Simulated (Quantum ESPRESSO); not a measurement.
# Al (Aluminum, Fm-3m): the Al K absorption edge, part 3 of 4

Aim: the near-edge shape at the Al K edge of Al (Aluminum, Fm-3m), and what the core hole does to it.

Quantum ESPRESSO 7.5; X-ray absorption near-edge structure, plane-wave PAW PBEsol, one-electron final states by a Lanczos continued fraction.

So far. Step 8 (Spectrum with XCH, Al atom 1): Main maxima below 24 eV (height): 2.3 eV (1.02), 4.2 eV (1.40), 5.4 eV (1.35), 6.4 eV (1.31), 12.0 eV (1.31), 13.0 eV (1.33) and 15.1 eV (1.26).  Step 8 (Spectrum with XCH, Al atom 1): The total-energy difference is 1567.49 eV. One term is added: -13.99 eV, since the hole is spin-paired here and a spin-polarised one costs that much less in the free atom (computed apart). The photon energy is then 1553.50 eV. The tabulated edge of the element is 1559 eV.

### 9. Another broadening

The final state's lifetime shortens with energy, so measured features broaden above the edge; the saved Lanczos coefficients are redrawn with a width that grows.

The input, xspectra_plot.in:

```
&input_xspectra
   calculation='xanes_dipole', edge='K'
   prefix='x', outdir='tmp', xiabs=1, xe0=7.94
   xonly_plot=.true., x_save_file='xanes.sav'
   xniter=3000, xcheck_conv=20, xerror=0.005
   xcoordcrys=.false., xepsilon(1)=1, xepsilon(2)=0, xepsilon(3)=0
/
&plot
   xnepoint=413, xemin=-10, xemax=45, terminator=.true., cut_occ_states=.true.
   gamma_mode='variable', gamma_energy(1)=4, gamma_energy(2)=25, gamma_value(1)=0.3, gamma_value(2)=2.5
/
&pseudos
   filecore='../Al.wfc'
/
&cut_occ
   cut_desmooth=0.1, cut_stepl=0.05, cut_stepu=0.05, cut_ierror=1e-5
/
6 6 6 0 0 0
```

The run is started by

```
> OMP_NUM_THREADS=1 xspectra.x -in xspectra_plot.in > xspectra_plot.out
```

What it wrote:

```text
     [... banner and references ...]
Reading input_file
     -------------------------------------------------------------------------

     calculation: xanes_dipole

     xonly_plot: TRUE
        => only the spectrum plot

     main plot parameters:
        cut_occ_states: TRUE
        gamma_mode:  variable
        -> first, constant up to point ( 4.00, 0.30) [eV]
        -> then, linear up to point (25.00, 2.50) [eV]
        -> finally, constant up to xemax
        xemin [eV]: -10.00
        xemax [eV]:  45.00
        xnepoint:  413
[...]
xemin [eV]: -10.00
        xemax [eV]:  45.00
        xnepoint:  413
        energy-dependent broadening parameter:
         -> first, constant up to point ( 4.00, 0.30) [eV]
         -> then, linear up to point (25.00, 2.50) [eV]
         -> finally, constant up to xemax
        Core level energy [eV]:  -1559.
         (from electron binding energy of neutral atoms in X-ray data booklet)

     Cross-section successfully written in xanes.dat

     -------------------------------------------------------------------------
                                END JOB XSpectra
     -------------------------------------------------------------------------
[key lines of the parts left out:]
Fermi level [eV]:   8.1464
```

The job ended after 2.7 s (1 MPI rank of Arm Neoverse V1, shared host; peak memory 0.05 GiB).

With a Lorentzian half width 0.3 eV up to 4 eV, rising linearly to 2.5 eV at 25 eV, the maxima are 1.5 eV (0.87), 2.3 eV (1.09), 4.0 eV (1.55), 5.4 eV (1.35), 6.3 eV (1.26) and 12.3 eV (1.14).

### 10. Spectrum with XCH, other settings, Al atom 1

A test of how far the spectrum depends on this setting.

Changed against the first core-hole run: Lanczos tolerance from 0.005 to 0.1.

The input, xspectra.in:

```
&input_xspectra
   calculation='xanes_dipole', edge='K'
   prefix='x', outdir='tmp', xiabs=1, xe0=7.94
   xonly_plot=.false., x_save_file='xanes.sav'
   xniter=3000, xcheck_conv=20, xerror=0.1
   xcoordcrys=.false., xepsilon(1)=1, xepsilon(2)=0, xepsilon(3)=0
/
&plot
   xnepoint=413, xemin=-10, xemax=45, terminator=.true., cut_occ_states=.true.
   xgamma=0.4
/
&pseudos
   filecore='../Al.wfc'
/
&cut_occ
   cut_desmooth=0.1, cut_stepl=0.05, cut_stepu=0.05, cut_ierror=1e-5
/
5 5 5 0 0 0
```

The run is started by

```
> OMP_NUM_THREADS=1 mpirun --oversubscribe --bind-to none -np 4 xspectra.x -nk 4 -in xspectra.in > xspectra.out
```

What it wrote:

```text
     [... banner and references ...]
Reading input_file

     calculation: xanes_dipole

     xepsilon  [cartesian coordinates]:   1.000000   0.000000   0.000000

     xonly_plot: FALSE
        => complete calculation: Lanczos + spectrum plot

     filecore (core-wavefunction file): ../Al.wfc

     main plot parameters:
        cut_occ_states: TRUE
        gamma_mode:  constant
        -> using xgamma [eV]:  0.40
        xemin [eV]: -10.00
        xemax [eV]:  45.00
        xnepoint:  413
        xe0 [eV]:   7.940000 (energy zero read in input file)

[...]
Results of STEP 1 successfully written in x_save_file
     x_save_file name:
     ->  xanes.sav
     x_save_file version:  2

     ... End STEP 1 ...

     ... Begin STEP 2 ...

     The spectrum is calculated using the following parameters:
        xe0 [eV]:    7.9400
        the occupied states are elimintate from the spectrum
        xemin [eV]: -10.00
        xemax [eV]:  45.00
        xnepoint:  413
        constant broadening parameter [eV]:    0.400
        Core level energy [eV]:  -1559.
         (from electron binding energy of neutral atoms in X-ray data booklet)

     Cross-section successfully written in xanes.dat

     ... End STEP 2 ...

                                END JOB XSpectra
```

The job ended after 14 s (4 MPI ranks; peak memory 0.08 GiB).

These settings depart from the first run's and aren't meant as converged.

This run also has another mesh (5×5×5 against 6×6×6), so the 13 % r.m.s. difference can't be laid on the changed setting alone. Another feature, at 5.8 eV (1.42), becomes the highest below 16 eV; the one at 4.2 eV (1.40) is now at 4.2 eV (1.31).

| E (eV) | first run | this run |
| --- | --- | --- |
| -2.0 | 0.06 | 0.06 |
| -0.5 | 0.16 | 0.19 |
| 1.0 | 0.78 | 0.77 |
| 2.5 | 1.00 | 0.99 |
| 4.0 | 1.39 | 1.27 |
| 5.5 | 1.31 | 1.36 |
| 7.0 | 0.96 | 0.99 |
| 8.5 | 0.98 | 1.01 |
| 10.0 | 1.10 | 1.08 |
| 11.5 | 1.08 | 1.07 |
| 13.0 | 1.33 | 1.25 |
| 14.5 | 1.00 | 1.01 |
| 16.0 | 0.86 | 0.79 |
| 17.5 | 0.82 | 1.01 |
| 19.0 | 0.83 | 0.65 |
| 20.5 | 0.72 | 0.68 |
| 22.0 | 0.63 | 0.67 |
| 23.5 | 0.41 | 0.32 |
| 25.0 | 0.28 | 0.35 |
| 26.5 | 0.28 | 0.25 |
| 28.0 | 0.31 | 0.36 |
| 29.5 | 0.70 | 0.71 |
| 31.0 | 1.34 | 1.37 |

### 11. The atom with a core hole

The transition-state run needs a data set with half a core electron removed.

The input, Al.pbesol-nl-kjpaw-1shch.ld1.in:

```
&input
   title='Al', zed=13., rel=1, iswitch=3, dft='PBESOL',
   config='1s1.5 2s2 2p6 3s2 3p1.5 3d-1'
/
&inputp
   file_pseudopw='Al.pbesol-nl-kjpaw-1shch.UPF', author='',
   lpaw=.true.,
   pseudotype=3,
   lloc=2,
   which_augfun='PSQ',
   rmatch_augfun_nc=.true.,
   nlcc=.true.,
   new_core_ps=.true.,
   rcore=1.8,
   tm=.true.,
   zval=3.5,
   lgipaw_reconstruction=.true., use_paw_as_gipaw=.true.
/
5
3S  1  0  2.00  0.00  1.50  1.90  0.0
3S  1  0  0.00  6.00  1.50  1.90  0.0
3P  2  1  1.50  0.00  1.50  1.90  0.0
3P  2  1  0.00  3.50  1.50  1.90  0.0
3D  3  2  0.00  1.00  1.90  1.90  0.0
```

The run is started by

```
> ld1.x < Al.pbesol-nl-kjpaw-1shch.ld1.in > Al.pbesol-nl-kjpaw-1shch.ld1.out
```

What it wrote:

```text
     [... banner and references ...]
PAW data will be used for GIPAW calculation
     --------------------------- All-electron run ----------------------------

     Al
     scalar relativistic calculation

     atomic number is 13.00
     dft =PBESOL   lsd =0 sic =0 latt =0  beta=0.20 tr2=1.0E-14
     Exchange-correlation= PBESOL
                           (   1   4  10   8   0   0   0)
     mesh =1135 r(mesh) = 100.48924 a.u. xmin = -7.00 dx = 0.01250
     1 Ry =  13.60569312 eV, c = 137.03599908

     n l     nl                  e(Ry)          e(Ha)          e(eV)
[...]
2 1     3P   1( 1.50)       -0.25164       -0.25164        0.00000

     eps = 6.4E-16  iter =  3

     Etot =    -427.904346 Ry,    -213.952173 Ha,   -5821.935212 eV
     Etotps =   -36.048220 Ry,     -18.024110 Ha,    -490.461013 eV

     Ekin =       7.658134 Ry,       3.829067 Ha,     104.194219 eV
     Encl =     -15.365714 Ry,      -7.682857 Ha,    -209.061189 eV
     Ehrt =       4.193632 Ry,       2.096816 Ha,      57.057267 eV
     Ecxc =     -32.534271 Ry,     -16.267136 Ha,    -442.651310 eV
     (Ecc =      -0.581180 Ry,      -0.290590 Ha,      -7.907361 eV)

     ---------------------- End of pseudopotential test ----------------------
```

Wall time 0.69 s (1 MPI rank); peak memory 0.12 GiB.

### 12. Supercell with HCH, Al atom 1

The holes are 5.7 Å apart. Half a hole is Slater's transition state, a compromise that weakens the attraction.

Changed against the first core-hole run: core hole from full to half.

The input, scf.in:

```
&control
   calculation='scf', prefix='x', pseudo_dir='../pp', outdir='tmp', tprnfor=.true.
/
&system
   ibrav=0, nat=8, ntyp=2, nbnd=16
   ecutwfc=40, ecutrho=220
   occupations='smearing', smearing='mv', degauss=0.015
   tot_charge=0.5
/
&electrons
   conv_thr=8.0e-08, electron_maxstep=120
   mixing_beta=0.5
/
ATOMIC_SPECIES
Al0 1.0 Al.pbesol-nl-kjpaw-1shch.UPF
Al 1.0 Al.pbesol-nl-kjpaw.UPF
CELL_PARAMETERS angstrom
  0.00000000 4.04961000 4.04961000
  4.04961000 0.00000000 4.04961000
  4.04961000 4.04961000 0.00000000
ATOMIC_POSITIONS crystal
Al0  0.00000000 0.00000000 0.00000000
Al   0.00000000 0.00000000 0.50000000
Al   0.00000000 0.50000000 0.00000000
Al   0.50000000 0.00000000 0.00000000
Al   0.00000000 0.50000000 0.50000000
Al   0.50000000 0.00000000 0.50000000
Al   0.50000000 0.50000000 0.00000000
Al   0.50000000 0.50000000 0.50000000
K_POINTS automatic
6 6 6 0 0 0
```

The run is started by

```
> OMP_NUM_THREADS=1 mpirun --oversubscribe --bind-to none -np 4 pw.x -nk 4 -in scf.in > scf.out
```

What it wrote:

```text
     [... banner and references ...]
[banner, memory and clock lines left out]
using ibrav=0 with symmetry is DISCOURAGED, use correct ibrav instead

     G-vector sticks info

     bravais-lattice index     =            0
     lattice parameter (alat)  =      10.8225  a.u.
     unit-cell volume          =     896.3264 (a.u.)^3
     number of atoms/cell      =            8
     number of atomic types    =            2
     number of electrons       =        24.00
     number of Kohn-Sham states=           16
     kinetic-energy cutoff     =      40.0000  Ry
     charge density cutoff     =     220.0000  Ry
     scf convergence threshold =      8.0E-08
     mixing beta               =       0.5000
     number of iterations used =            8  plain     mixing
     Exchange-correlation= SLA  PW   PSX  PSC
                           (   1   4  10   8   0   0   0)

     celldm(1)=  10.822487  celldm(2)=   0.000000  celldm(3)=   0.000000
     celldm(4)=   0.000000  celldm(5)=   0.000000  celldm(6)=   0.000000

     crystal axes: (cart. coord. in units of alat)
               a(1) = (   0.000000   0.707107   0.707107 )
               a(2) = (   0.707107   0.000000   0.707107 )
               a(3) = (   0.707107   0.707107   0.000000 )

     reciprocal axes: (cart. coord. in units 2 pi/alat)
               b(1) = ( -0.707107  0.707107  0.707107 )
               b(2) = (  0.707107 -0.707107  0.707107 )
               b(3) = (  0.707107  0.707107 -0.707107 )

     PseudoPot. #1 for Al:     Pseudo is Projector augmented-wave + core cor, Zval =  3.5

     PseudoPot. #2 for Al:     Pseudo is Projector augmented-wave + core cor, Zval =  3.0

[...]
iteration #  5     ecut=    40.00 Ry     beta= 0.50
     Davidson diagonalization with overlap
     ethr =  3.60E-08,  avg # of iterations =  4.3

     total energy              =    -306.31846040 Ry
     estimated scf accuracy    <       0.00000161 Ry

     iteration #  6     ecut=    40.00 Ry     beta= 0.50
     Davidson diagonalization with overlap
     ethr =  6.72E-09,  avg # of iterations =  3.5

     End of self-consistent calculation

          k = 0.0000 0.0000 0.0000 (  3839 PWs)   bands (ev):

    -3.3073   2.8648   3.1750   3.1750   3.1750   3.3673   3.5537   3.5537
     3.5537   4.8878   4.8878   4.8878   6.0039   6.3048   6.3048  13.0572

     [... bands of 15 further k-points ...]

     the Fermi energy is     7.6544 ev

!    total energy              =    -306.31846079 Ry
     total all-electron energy =     -3821.418451 Ry
     estimated scf accuracy    <       0.00000006 Ry
     smearing contrib. (-TS)   =       0.00155145 Ry
     internal energy E=F+TS    =    -306.32001224 Ry

     The total energy is F=E-TS. E is the sum of the following terms:
     one-electron contribution =      25.07232587 Ry
     hartree contribution      =       0.10991350 Ry
     xc contribution           =     -20.39240581 Ry
     ewald contribution        =     -45.00893048 Ry
     one-center paw contrib.   =    -266.10091533 Ry

     convergence has been achieved in   6 iterations

     Forces acting on atoms (cartesian axes, Ry/au):

     atom    1 type  1   force =     0.00000000   -0.00000000   -0.00000000
     atom    2 type  2   force =     0.00000000    0.00000000   -0.00000000
     atom    3 type  2   force =    -0.00000000    0.00000000    0.00000000
[...]
atom    7 type  2   force =    -0.00000000   -0.00000000    0.00000000
     atom    8 type  2   force =     0.00000000    0.00000000   -0.00000000

     Total force =     0.000000     Total SCF correction =     0.000000

     XML data file, charge density, pseudopotentials, collected wavefunctions
```

The job ended after 6.7 s (4 MPI ranks; peak memory 0.09 GiB; 26 s of CPU time).

Energy with the hole: -51993.047 eV, cores included.

### 13. Spectrum with HCH, Al atom 1

Changed against the first core-hole run: core hole from full to half.

The input, xspectra.in:

```
&input_xspectra
   calculation='xanes_dipole', edge='K'
   prefix='x', outdir='tmp', xiabs=1, xe0=7.6544
   xonly_plot=.false., x_save_file='xanes.sav'
   xniter=3000, xcheck_conv=20, xerror=0.005
   xcoordcrys=.false., xepsilon(1)=1, xepsilon(2)=0, xepsilon(3)=0
/
&plot
   xnepoint=413, xemin=-10, xemax=45, terminator=.true., cut_occ_states=.true.
   xgamma=0.4
/
&pseudos
   filecore='../Al.wfc'
/
&cut_occ
   cut_desmooth=0.1, cut_stepl=0.05, cut_stepu=0.05, cut_ierror=1e-5
/
6 6 6 0 0 0
```

The run is started by

```
> OMP_NUM_THREADS=1 mpirun --oversubscribe --bind-to none -np 4 xspectra.x -nk 4 -in xspectra.in > xspectra.out
```

What it wrote:

```text
     [... banner and references ...]
Reading input_file

     calculation: xanes_dipole

     xepsilon  [cartesian coordinates]:   1.000000   0.000000   0.000000

     xonly_plot: FALSE
        => complete calculation: Lanczos + spectrum plot

     filecore (core-wavefunction file): ../Al.wfc

     main plot parameters:
        cut_occ_states: TRUE
        gamma_mode:  constant
        -> using xgamma [eV]:  0.40
        xemin [eV]: -10.00
        xemax [eV]:  45.00
        xnepoint:  413
        xe0 [eV]:   7.654400 (energy zero read in input file)

[...]
Results of STEP 1 successfully written in x_save_file
     x_save_file name:
     ->  xanes.sav
     x_save_file version:  2

     ... End STEP 1 ...

     ... Begin STEP 2 ...

     The spectrum is calculated using the following parameters:
        xe0 [eV]:    7.6544
        the occupied states are elimintate from the spectrum
        xemin [eV]: -10.00
        xemax [eV]:  45.00
        xnepoint:  413
        constant broadening parameter [eV]:    0.400
        Core level energy [eV]:  -1559.
         (from electron binding energy of neutral atoms in X-ray data booklet)

     Cross-section successfully written in xanes.dat

     ... End STEP 2 ...

                                END JOB XSpectra
```

It took 56 s on 4 MPI ranks; peak memory 0.08 GiB; 3.8 min of CPU time.

| E (eV) | first run | this run |
| --- | --- | --- |
| -2.0 | 0.06 | 0.05 |
| -1.0 | 0.10 | 0.08 |
| 0.0 | 0.36 | 0.28 |
| 1.0 | 0.78 | 0.62 |
| 2.0 | 0.95 | 0.66 |
| 3.0 | 0.92 | 0.85 |
| 4.0 | 1.39 | 0.96 |
| 5.0 | 1.27 | 1.09 |
| 6.0 | 1.22 | 1.24 |
| 7.0 | 0.96 | 1.22 |
| 8.0 | 1.01 | 1.00 |
| 9.0 | 0.90 | 0.97 |
| 10.0 | 1.10 | 0.92 |
| 11.0 | 0.96 | 1.15 |
| 12.0 | 1.31 | 1.07 |
| 13.0 | 1.33 | 1.25 |
| 14.0 | 0.84 | 1.28 |
| 15.0 | 1.25 | 1.08 |
| 16.0 | 0.86 | 1.23 |
| 17.0 | 0.94 | 1.08 |
| 18.0 | 0.76 | 0.99 |
| 19.0 | 0.83 | 0.87 |
| 20.0 | 0.75 | 0.87 |
| 21.0 | 0.63 | 0.85 |
| 22.0 | 0.63 | 0.69 |
| 23.0 | 0.50 | 0.66 |
| 24.0 | 0.35 | 0.50 |
| 25.0 | 0.28 | 0.34 |
| 26.0 | 0.31 | 0.33 |
| 27.0 | 0.25 | 0.25 |
| 28.0 | 0.31 | 0.24 |
| 29.0 | 0.58 | 0.38 |
| 30.0 | 0.89 | 0.56 |
| 31.0 | 1.34 | 0.84 |
| 32.0 | 1.32 | 1.41 |

The scaled spectrum changes by 20 % r.m.s. A shift of +0.6 eV leaves 12 %. Another feature, at 15.8 eV (1.38), becomes the highest below 16 eV; the one at 4.2 eV (1.40) is now at 4.7 eV (1.18).

### 14. Supercell without a hole, the energy reference

The cell and mesh change for the next run, so it gets a reference energy of its own.

The input, scf.in:

```
&control
   calculation='scf', prefix='x', pseudo_dir='../pp', outdir='tmp', tprnfor=.true.
/
&system
   ibrav=0, nat=2, ntyp=1, nbnd=7
   ecutwfc=40, ecutrho=220
   occupations='smearing', smearing='mv', degauss=0.015
/
&electrons
   conv_thr=2.0e-08, electron_maxstep=120
   mixing_beta=0.5
/
ATOMIC_SPECIES
Al 1.0 Al.pbesol-nl-kjpaw.UPF
CELL_PARAMETERS angstrom
  0.00000000 -2.02480500 -2.02480500
  0.00000000 -2.02480500 2.02480500
  -4.04961000 0.00000000 0.00000000
ATOMIC_POSITIONS crystal
Al   0.00000000 0.00000000 0.00000000
Al   0.50000000 0.50000000 0.50000000
K_POINTS automatic
9 9 6 0 0 0
```

The run is started by

```
> OMP_NUM_THREADS=1 mpirun --oversubscribe --bind-to none -np 4 pw.x -nk 4 -in scf.in > scf.out
```

What it wrote:

```text
     [... banner and references ...]
[banner, memory and clock lines left out]
Found identity + ( -0.5000 -0.5000 -0.5000) symmetry
     This is a supercell, fractional translations are disabled
     using ibrav=0 with symmetry is DISCOURAGED, use correct ibrav instead

     G-vector sticks info

     bravais-lattice index     =            0
     lattice parameter (alat)  =       5.4112  a.u.
     unit-cell volume          =     224.0816 (a.u.)^3
[...]
ewald contribution        =     -10.78416971 Ry
     one-center paw contrib.   =     -67.39303898 Ry

     convergence has been achieved in   6 iterations

     Forces acting on atoms (cartesian axes, Ry/au):

     atom    1 type  1   force =     0.00000000   -0.00000000    0.00000000
     atom    2 type  1   force =     0.00000000   -0.00000000    0.00000000

     Total force =     0.000000     Total SCF correction =     0.000000

     XML data file, charge density, pseudopotentials, collected wavefunctions
[key lines of the parts left out:]
!    total energy              =     -77.03062464 Ry
the Fermi energy is     7.8063 ev
```

Wall time 2 s (4 MPI ranks); peak memory 0.05 GiB.

### 15. Supercell with XCH, Al atom 1

A smaller cell brings the holes closer; here they are 2.9 Å apart.

Changed against the first core-hole run: supercell atoms from 8 to 2.

Changes to scf.in since step 14:

```diff
@@ -4,3 +4,3 @@
 &system
-   ibrav=0, nat=2, ntyp=1, nbnd=7
+   ibrav=0, nat=2, ntyp=2, nbnd=8
    ecutwfc=40, ecutrho=220
@@ -13,2 +13,3 @@
 ATOMIC_SPECIES
+Al0 1.0 Al.pbesol-nl-kjpaw-1sch.UPF
 Al 1.0 Al.pbesol-nl-kjpaw.UPF
@@ -19,3 +20,3 @@
 ATOMIC_POSITIONS crystal
-Al   0.00000000 0.00000000 0.00000000
+Al0  0.00000000 0.00000000 0.00000000
 Al   0.50000000 0.50000000 0.50000000
```

What it wrote:

```text
     [... banner and references ...]
[banner, memory and clock lines left out]
using ibrav=0 with symmetry is DISCOURAGED, use correct ibrav instead

     G-vector sticks info

     bravais-lattice index     =            0
     lattice parameter (alat)  =       5.4112  a.u.
     unit-cell volume          =     224.0816 (a.u.)^3
     number of atoms/cell      =            2
     number of atomic types    =            2
[...]
ewald contribution        =     -14.82577309 Ry
     one-center paw contrib.   =     -60.70202553 Ry

     convergence has been achieved in   6 iterations

     Forces acting on atoms (cartesian axes, Ry/au):

     atom    1 type  1   force =     0.00000000   -0.00000000    0.00000000
     atom    2 type  2   force =     0.00000000   -0.00000000    0.00000000

     Total force =     0.000000     Total SCF correction =     0.000000

     XML data file, charge density, pseudopotentials, collected wavefunctions
[key lines of the parts left out:]
!    total energy              =     -73.40563855 Ry
the Fermi energy is     8.3468 ev
```

Run time: 2.4 s. Hardware: 4 MPI ranks; peak memory 0.05 GiB.

(Part 3 of 4 ends here.)

[Banner, clock and machine lines of the logs are left out without a mark of their own.]

[Logs are printed without paths, hosts, clocks, repeated set-up lines and the standing remarks that a program may print on its own settings, such as how far it seeks lower states.]

[Hosts, paths, dates, database ids (printed as entryN), source tags and the programs' standing remarks are cut or masked in the printed files.]

[Lists of maxima count a maximum above −3 eV only where it reaches 4 % of the highest in the window and stands out from its surroundings by 2 % of it (1.5 % where it reaches 55 %); shoulders and weaker maxima are passed over, and of the rest the first, up to two pre-edge ones and the few strongest are named.]
